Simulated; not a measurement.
# Li_i (7-fold void) in Li3VO4 (Pmn2_1), charge 0, part 2 of 2

How does the lattice of Li3VO4 (Pmn2_1) respond to Li_i (7-fold void) at charge 0, and which states lie at the filling edge? The model is a cell of 64 host atoms with 1 Li put in.

Plane-wave PAW DFT, PBEsol and r2SCAN; relaxation and single points of a defect supercell.

So far: The starting structure; Relaxation, PBEsol.

## (2) Relaxation, PBEsol (continued)

Level of this step: plane-wave PAW DFT, PBEsol; relaxation of all atoms of a defect supercell.

Relaxation path:

```
step  energy less that of the first step (eV)  largest force component (eV/Å)
   1                                   0.0000                          4.1090
   2                                  -1.5112                          1.8733
   3                                  -2.0683                          0.2107
   4                                  -2.0872                          0.0765
   5                                  -2.0877                          0.0529
   6                                  -2.0894                          0.0183
```

The atoms that moved most (Å, from the sites as typed, ahead of the random displacement, the mean shift of all atoms taken out):

```
atom      dx      dy      dz  length
Li23   0.001   0.222  -0.195   0.296
Li15  -0.153   0.010   0.195   0.248
 Li4   0.153   0.013   0.192   0.246
Li65  -0.001   0.165  -0.051   0.173
 O60   0.000  -0.116  -0.101   0.153
 O37   0.001   0.143   0.044   0.149
 O47  -0.106  -0.011   0.038   0.114
 O51   0.105  -0.011   0.039   0.113
```

The largest force component ends at 0.0183 eV/Å, within the tolerance of 0.02 eV/Å. The energy fell by 2.09 eV, counted from the randomly displaced start.

Neighbours of Li65 at the end:

```
atom  distance (Å)
 O51         1.881
 O47         1.882
 O37         2.050
 O60         2.203
Li23         2.217
 Li4         2.277
Li15         2.277
 Li9         2.479
 Li5         2.480
 V28         2.517
```

## (3) Single point on the relaxed structure

The relaxed structure is kept and the sampling changed to a 2×2×2 shifted mesh. This run also reports how far each state near the gap is spread, and the spin density at the nuclei.

The sampling is now a 2×2×2 shifted mesh.

Contents of q0_M1.point/input.yaml:

```yaml
crystal:
  checkpoint: "../q0_M1.relax.run"
  host: checkpoint
basis:
  ecutwfc: 420
  xc_grid: 2
hamiltonian:
  xc: pbesol
kpoints:
  mp_grid: { grid: [2, 2, 2], shift: [0.5, 0.5, 0.5] }
magnetization:
  spin_polarized: true
  initial_magnetization: 1
  spin_locking: { lock_magnetization: hard }
scf:
  occupations: { method: fermi_dirac, width: 0.01 }
  max_iter: 80
output:
  forces: true
  eigenvalues: true
  charged_corrections:
    epsilon: [3.25, 3.13, 3.33]
    static_epsilon: [6.65, 6.29, 7.7]
    defect_position: [0.655866, 0.388351, 0.267515]
  eigenstates: { localisation: true }
  populations: true
  efg: {}
checkpoint:
  read: "../q0_M1.relax.run"
  write: "../q0_M1.point.run"
  compress: false
  write_wavefunctions: false
  write_every: 100000
```

On the command line:

```
dft run input.yaml --threads 4 --pin off --max-ram 7536MiB --backend cpu --events-out ev --progress --plain --runs-dir out
```

Numbers of over 12 decimals in the logs are rounded to 6 here.

Log:

```text
[...]
crystal.checkpoint: the structure is that of <dir>, a `relax` run, at its step 6: its result, under pbesol at a charge of 0 e; 65 atoms read, 0 with a starting moment; crystal.structure_sha256 for this input is
[...]
Crystal: 65 atoms, lattice volume = 670.475 Å³
Basis set: ecut = 420 eV, 13091 PW (Γ), exchange–correlation on 144×144×144 points (8 copies of the dense FFT grid, shifted against one another)
Bands: 251, of which v1, the nominal top of the filled ones, is band 186 counted from 1 (185 counted from 0)
Symmetry: 1 space group operations
[...]
k-points: 4 of 8 (time reversal used)
[...]
Stability of the state it starts from, as read at its close in the collinear treatment: not read negative (Ritz values of 1 − χ₀K, real part plus size of imaginary part, from 0.61 to 0.97, by its mixing steps under no symmetry); [...]
Starting moments: Σ|m| = 1 μB on 65 of 65 sites; this step starts from the density that it was given
[...]
iter 1 solved again at ethr=9.32e-6 eV; its pass at ethr=3.10e-3 eV (dr2=3.46e-2 eV) is discarded
SCF iter   1: F=—  HF=-46175.875135 eV  |F-HF|=—  |Δ(HF+E_count)|=         —  Δρ=1.84e-3 (↑1.84e-3 ↓9.99e-5)  dr2=3.15e-2  dr2_m=5.21e-3  M=1.000 μB ∫|m|=1.134 μB  β_m=0.30  ethr=9.32e-6  ⟨swp⟩=5.0  Hψ=12069  notcnv=0
[...]
spin=Collinear: Kerker preconditioning applied to the charge; magnetization (m = ρ↑ − ρ↓) channel mixes plain (no charge-response kernel on spin).
SCF iter   2: F=—  HF=-46175.881591 eV  |F-HF|=—  |Δ(HF+E_count)|=   6.46e-3  Δρ=5.72e-3 (↑5.72e-3 ↓4.52e-4)  dr2=4.05e-1  dr2_m=4.52e-2  M=1.000 μB ∫|m|=1.152 μB  β_m=0.11  ethr=8.49e-6  ⟨swp⟩=2.8  Hψ=3060  notcnv=0  recentre
[...]
SCF iter  25: F=-46175.874557 eV  HF=-46175.874557 eV  |F-HF|=5.44e-9  |Δ(HF+E_count)|=  4.37e-11  Δρ=6.29e-7 (↑6.29e-7 ↓1.67e-7)  dr2=6.46e-9  dr2_m=5.19e-10  M=1.000 μB ∫|m|=1.132 μB  ethr=2.29e-12  ⟨swp⟩=2.0  Hψ=3386  notcnv=0
SCF 1 converged in 25 iterations: F = -46175.874557 eV  dr2 = 6.46e-9
[...]
SCF converged after 25 iterations
[...]
Magnetization: 1.0000 μB (186.0000 up, 185.0000 down)
Absolute magnetization: 1.1377 μB (∫|ρ↑−ρ↓|, with the PAW one-centre terms)
[...]
Per-site moments (μB) at R_I (Å): [(0.000379962, 0.793882), (0.000295393, 0.801146), (0.000145147, 0.791593), [... 62 left out ...]
Free energy (F): -46175.874557 eV
[...]
Internal energy: -46175.863108 eV  (E = F + TS)
E sigma→0 (E₀):  -46175.868833 eV
Entropy (-TS):   -0.011449 eV (-0.176 meV/atom)
Fermi energy:    7.232416 (↑ 7.232417, ↓ 5.264888) eV
[...]
--- Forces (eV/Å), atoms counted from 1 ---
  atom   1  Li     0.00446175     0.00043918    -0.00424142
  atom   2  Li     0.00589386     0.00196224    -0.00359751
  [... 1 atom left out ...]
  atom   4  Li     0.00198192    -0.00731257    -0.00055108
  atom   5  Li    -0.00334069    -0.01280989     0.01621845
  [... 9 atoms left out ...]
  atom  15  Li    -0.00243155    -0.00616221    -0.00211022
  [... 7 atoms left out ...]
  atom  23  Li    -0.00201467    -0.00321838    -0.00100067
  [... 4 atoms left out ...]
  atom  28  V     -0.02188772    -0.05129901    -0.07150693
  [... 8 atoms left out ...]
  atom  37  O     -0.00281361     0.01838092     0.03104174
  [... 9 atoms left out ...]
  atom  47  O      0.01527981     0.01695744    -0.00664892
  [... 3 atoms left out ...]
  atom  51  O     -0.00939029     0.01507129    -0.00773171
  [... 8 atoms left out ...]
  atom  60  O     -0.00028643     0.01056949    -0.00687043
  [... 4 atoms left out ...]
  atom  65  Li     0.00044852     0.01205215    -0.00806245
  max |Σ_I F_I| component: 4.65e-6 eV/Å
--- PAW observables at the nuclei: V_zz in 10²¹ V/m², potentials from the cell's mean, atoms counted from 1 ---
  [... 6 lines on atoms farther from the defect left out ...]
  atom   4  Li V_zz =    +0.122701   η = 0.6513   by run symmetry: allowed
            electrostatic potential = -167.696921 V   contact ρ = 93.103408 e/Å³   contact ρ_s (e/Å³): all electrons +0.005257, valence +0.005215
  atom   5  Li V_zz =    -0.065961   η = 0.2759   by run symmetry: allowed
[...]
atom  15  Li V_zz =    +0.124545   η = 0.6643   by run symmetry: allowed
[...]
atom  23  Li V_zz =    -0.167895   η = 0.5709   by run symmetry: allowed
[...]
atom  28  V  V_zz =    -4.060274   η = 0.3791   by run symmetry: allowed
[...]
atom  37  O  V_zz =    +2.011485   η = 0.6849   by run symmetry: allowed
[...]
atom  47  O  V_zz =    +1.875623   η = 0.2901   by run symmetry: allowed
[...]
atom  51  O  V_zz =    +1.865388   η = 0.3042   by run symmetry: allowed
[...]
atom  60  O  V_zz =    +1.880696   η = 0.3518   by run symmetry: allowed
[...]
atom  65  Li V_zz =    +0.218910   η = 0.4236   by run symmetry: allowed
[...]
--- Band table (eV; the first three rows and the last of 8) ---
[...]
[... further k-points left out ...]
--- Löwdin populations: 65 sites ---
  site symbol       q [e]    m [muB]
     0     Li      2.2632     0.0012
     1     Li      2.2626     0.0007
  [... 1 atom left out ...]
     3     Li      2.2594     0.0013
     4     Li      2.2623     0.0014
  [... 9 atoms left out ...]
    14     Li      2.2592     0.0011
  [... 7 atoms left out ...]
    22     Li      2.2626     0.0003
  [... 4 atoms left out ...]
    27      V     11.7156     0.2869
  [... 8 atoms left out ...]
    36      O      6.8831     0.0021
  [... 9 atoms left out ...]
    46      O      6.8972    -0.0011
  [... 3 atoms left out ...]
    50      O      6.8963    -0.0011
  [... 8 atoms left out ...]
    59      O      6.8749    -0.0001
  [... 4 atoms left out ...]
    64     Li      2.2689     0.0007
  spilling = 0.006312 (of n_electrons = 371.000000)
```

The job ended after 3.2 min (4 threads of Arm Neoverse V1, shared host; peak memory 3.7 GiB; 12 min of CPU time).

Reading the cycles: dr2 is the Hartree energy of the density residual (eV), the measure of convergence; HF is the Harris–Foulkes estimate of the energy, which meets the free energy F at convergence.

Under PBEsol at a 2×2×2 shifted mesh the largest force component on this structure is 0.10 eV/Å, so it isn't at rest in these settings.

From eigenstates.tsv, first k-point; energies on the run's zero. The participation number counts the atoms that a state is spread over, of 65; bands count from 0.

```
spin  band  energy (eV)  occupation  participation  largest share on  share
down   179        3.071        1.00           27.1               O58   0.08
down   180        3.087        1.00           23.8               O48   0.08
down   181        3.107        1.00           26.5               O33   0.07
down   182        3.119        1.00           20.2               O52   0.09
down   183        3.129        1.00           23.3               O43   0.09
down   184        3.159        1.00           16.8               O43   0.12
down   185        7.342        0.00            8.8               V30   0.21
down   186        7.354        0.00            7.1               V27   0.29
down   187        7.378        0.00            7.2               V27   0.33
down   188        7.396        0.00            9.7               V25   0.20
down   189        7.412        0.00            8.3               V29   0.22
  up   180        3.085        1.00           24.1               O48   0.08
  up   181        3.103        1.00           27.5               O33   0.06
  up   182        3.116        1.00           21.4               O52   0.09
  up   183        3.123        1.00           24.8               O60   0.08
  up   184        3.152        1.00           17.7               O37   0.11
  up   185        7.225        0.67           10.6               V28   0.15
  up   186        7.247        0.19            8.5               V28   0.28
  up   187        7.287        0.00           10.9               V28   0.22
  up   188        7.299        0.00            9.2               V26   0.23
  up   189        7.328        0.00            7.0               V31   0.26
  up   190        7.339        0.00           11.3               V27   0.23
```

Valence electrons by atom (Löwdin), nearest atoms first, with the excess over far atoms of the same element, which can also hold differences between inequivalent host sites (the log counts sites from 0):

```
atom  distance from the centre (Å)  electrons  excess
Li65                          0.17      2.269   0.007
 O37                          1.91      6.883   0.065
 O47                          1.95      6.897   0.079
 O51                          1.97      6.896   0.078
 O60                          2.28      6.875   0.057
 Li4                          2.29      2.259  -0.003
Li15                          2.30      2.259  -0.003
 V28                          2.35     11.716   0.029
```

The largest moments in the atoms' spheres: V28 0.22, V32 0.14, V31 0.14, V26 0.11, V25 0.04, V30 0.03 μB.

Contact couplings A = (2/3) μ0 ge μB gN μN ρs / (2S h), for each element's most abundant magnetic isotope:

```
atom  isotope  distance from the centre (Å)  contact spin density (e/Å³)  A (MHz)
 V28      51V                          2.35                       -0.215    -37.5
 V32      51V                          3.71                       -0.148    -25.8
 V31      51V                          3.72                       -0.147    -25.6
 V26      51V                          3.55                       -0.116    -20.2
 V25      51V                          4.32                      -0.0369     -6.4
 V30      51V                          5.06                      -0.0284     -5.0
 V29      51V                          5.05                      -0.0280     -4.9
 V27      51V                          5.19                      -0.0201     -3.5
 O60      17O                          2.28                       0.0201     -1.8
Li24      7Li                          5.29                      0.00650      1.7
```

## (4) Single point on the relaxed structure, r2SCAN

r2SCAN on the same structure is run to see how far the result rests on the functional, though not on the errors that semilocal functionals share; the sampling changes too, to one point at (¼, ¼, ¼), so differences hold both changes.

The sampling is now one point at (¼, ¼, ¼).

Contents of q0_M1.r2scan/input.yaml:

```yaml
crystal:
  checkpoint: "../q0_M1.relax.run"
  host: checkpoint
basis:
  ecutwfc: 500
  xc_grid: 2
hamiltonian:
  xc: r2scan
kpoints:
  mp_grid: { grid: [1, 1, 1], shift: [0.25, 0.25, 0.25] }
magnetization:
  spin_polarized: true
  initial_magnetization: 1
  spin_locking: { lock_magnetization: hard }
scf:
  occupations: { method: fermi_dirac, width: 0.01 }
  max_iter: 80
output:
  forces: true
  eigenvalues: true
  charged_corrections:
    epsilon: [3.25, 3.13, 3.33]
    static_epsilon: [6.65, 6.29, 7.7]
    defect_position: [0.655866, 0.388351, 0.267515]
checkpoint:
  write: "../q0_M1.r2scan.run"
  compress: false
  write_wavefunctions: false
  write_every: 100000
```

Log:

```text
[...]
Warning: This run holds its total moment fixed (magnetization.spin_locking.lock_magnetization: hard) and mixes its density by anderson or broyden (scf.mixing.algorithm, typed or taken by auto). [...]
[...]
Crystal: 65 atoms, lattice volume = 670.475 Å³
Basis set: ecut = 500 eV, 16989 PW (Γ), exchange–correlation on 144×144×144 points (8 copies of the dense FFT grid, shifted against one another)
Bands: 251, of which v1, the nominal top of the filled ones, is band 186 counted from 1 (185 counted from 0)
Symmetry: 1 space group operations
[...]
k-points: 1
[...]
Starting moments: Σ|m| = 1 μB on 1 of 65 sites
[...]
--- Forces (eV/Å), atoms counted from 1 ---
  atom   1  Li     0.01719123    -0.00202384     0.00262200
  atom   2  Li    -0.03126757     0.01869492     0.01643026
  [... 1 atom left out ...]
  atom   4  Li    -0.04112100    -0.06611405    -0.02883095
  atom   5  Li    -0.04535556     0.00592759     0.05141274
  [... 9 atoms left out ...]
  atom  15  Li     0.04175757    -0.07125208    -0.03205012
  [... 7 atoms left out ...]
  atom  23  Li    -0.00221217    -0.05199621     0.02637206
  [... 4 atoms left out ...]
  atom  28  V      0.04907937    -0.08708751     0.01037458
  [... 8 atoms left out ...]
  atom  37  O      0.00434657     0.06115412    -0.23804512
  [... 9 atoms left out ...]
  atom  47  O      0.00530883     0.01089302    -0.00632086
  [... 3 atoms left out ...]
  atom  51  O     -0.00734041     0.01118710    -0.00740500
  [... 8 atoms left out ...]
  atom  60  O      0.00110067     0.04748689     0.03597936
  [... 4 atoms left out ...]
  atom  65  Li    -0.00110578    -0.00368425     0.00186918
  max |Σ_I F_I| component: 1.85e-3 eV/Å
--- Band table (eV) ---
[...]
[key lines of the parts left out:]
SCF converged after 50 iterations
Magnetization: 1.0000 μB (186.0000 up, 185.0000 down)
Free energy (F): -46739.420682 eV
Fermi energy:    7.178068 (↑ 7.178068, ↓ 5.122670) eV
```

The job ended after 7.6 min (4 threads; peak memory 2.7 GiB).

Under r2SCAN at one point at (¼, ¼, ¼) the largest force component on this structure is 0.24 eV/Å, so it isn't at rest in these settings. Filled and empty levels lie 0.05 eV apart, against 0.02 eV under PBEsol at the same k-points.

The largest moments in the atoms' spheres: V28 0.28, V32 0.16, V31 0.16, V26 0.12, V25 0.02, V27 0.01 μB.

From the caveats of place-levels on the PBEsol run of this state at a 2×2×2 shifted mesh, each cut to its opening words:

- charge 0 (1 μB): its displacements don't fall off away from the defect: farther atoms stand 0.06 Å off the host's places

## (5) Results

| Property | Result |
| --- | --- |
| charge | 0 |
| total moment | 1.00 μB, locked in the input |
| energy gained in the first finished relaxation of this state as set up | 2.09 eV, from the start as set up |
| largest displacement from the places given at the start (PBEsol) | 0.30 Å |
| neighbours of Li65 (PBEsol) | O 1.88, O 1.88, O 2.05, O 2.20, Li 2.22, Li 2.28, Li 2.28 Å |
| states at the filling edge | filled in part |
| largest moment in an atom's sphere | 0.22 μB on V28 |
| largest moment in an atom's sphere | 0.28 μB on V28 |

At charge 0 the cell relaxes by 2.09 eV from its start (a figure that depends in part on that start) in its first finished relaxation; after the last one (PBEsol) atoms stand up to 0.30 Å from the places given at the start. place-levels (PBEsol) holds charge 0 at 1 μB, and puts (+1/0) at 3.77 eV and (0/−1) at 4.06 eV (with band filling) above the valence top, with a gap of 4.05 eV. The energy fell by 2.089 eV from the randomly displaced start; against the sites as typed, Li23 ends farthest off, by 0.30 Å, once the mean shift is taken out. Under PBEsol at a 2×2×2 shifted mesh the largest force component on this structure is 0.10 eV/Å, so it isn't at rest in these settings. Under PBEsol at a 2×2×2 shifted mesh, some levels at the filling edge are filled in part, under a smearing of 0.01 eV. What this leaves open: PBEsol makes the gap too small and tends to spread out bound carriers; force components of up to 0.10 eV/Å remain in a run at the final settings.

[Logs are printed without paths, hosts, clocks, repeated set-up lines and the standing remarks that a program may print on its own settings, such as how far it seeks lower states.]

[Hosts, paths, dates, database ids (printed as entryN), source tags and the programs' standing remarks are cut or masked in the printed files.]

[A defect's name tells the site on which it was built; relaxed atoms can leave that site.]

[For some hosts the program warned that the k-mesh of the response run may be too coarse for force constants and the static dielectric constant; such warnings are not shown here.]
